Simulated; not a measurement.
## LiF (Griceite, Fm-3m): in-plane stress against strain, fitted and tested on a withheld row

System: LiF (Griceite, Fm-3m), 1 Li and 1 F in the cell. From the study “LiF (Griceite, Fm-3m) under biaxial strain in the (001) plane”.

Method: DFT PBE, scalar-relativistic, plane waves, PAW; PAW set soft_1. Settings shared by all rows: cutoff 420 eV. Only the zone centre was solved, so an instability at another wavevector cannot show here.

Stress is positive in compression; energies are extrapolated to zero smearing, and E0 is that at rest; the axis is the normal of the plane; the edges not held and the atoms are relaxed in each cell.

Computed values, one withheld:

| strain (%) | in-plane stress (GPa) |
| --- | --- |
| -4 | 5.975 |
| -3 | 4.200 |
| -2 | 2.626 |
| -1 | ? |
| 0 | 0.003 |
| 1 | -1.080 |
| 2 | -2.020 |
| 3 | -2.838 |
| 4 | -3.543 |

Choose a law, fit it, and give the withheld in-plane stress (strain = -1 %).

**Law.** Hooke's law makes the stress proportional to the strain at first, and higher-order elasticity bends the line, so a cubic is fitted; stress is positive in compression. In symbols, σ = c0 + c1 x + c2 x² + c3 x³, x in %, with in-plane stress in GPa.

**Fit.** Least squares on 8 rows gives c0 = -4.3504e-4, c1 = -1.15199, c2 = 0.075946 and c3 = -0.0023563.

| strain (%) | computed | fit | computed − fit |
| --- | --- | --- | --- |
| -4 | 5.975 | 5.9735 | 0.0015 |
| -3 | 4.200 | 4.2027 | -0.0027 |
| -2 | 2.626 | 2.6262 | -0.0002 |
| 0 | 0.003 | -0.0004 | 0.0034 |
| 1 | -1.080 | -1.0788 | -0.0012 |
| 2 | -2.020 | -2.0195 | -0.0005 |
| 3 | -2.838 | -2.8365 | -0.0015 |
| 4 | -3.543 | -3.5441 | 0.0011 |

The slope at zero strain gives a biaxial modulus of −100 c1 = 115 GPa in the (001) plane.

**Prediction.** At strain = -1 % the law predicts 1.2299 GPa. The computed value is 1.232 GPa, 0.0021 above the prediction (0.2 % of it). The row lies between fitted rows, so this is an interpolation. The miss is about equal to the rms residual of the fit, 0.0018.

Wall times in the study that this comes from, which may hold more runs than are used here (PBE, LiF, 2 atoms, cutoff 420 eV), all on 4 threads of Arm Neoverse N1, shared host:

| run | k-mesh | runs | wall time |
| --- | --- | --- | --- |
| cell relaxation | 10×10×10 | 1 | 2.4 s |
| cell relaxation | 12×12×12 | 9 | 2 to 6.4 s each |
| DFPT phonons | 12×12×12 | 9 | 4.7 to 19 s each |

[Hosts, paths, dates, database ids (printed as entryN), source tags and the programs' standing remarks are cut or masked in the printed files.]
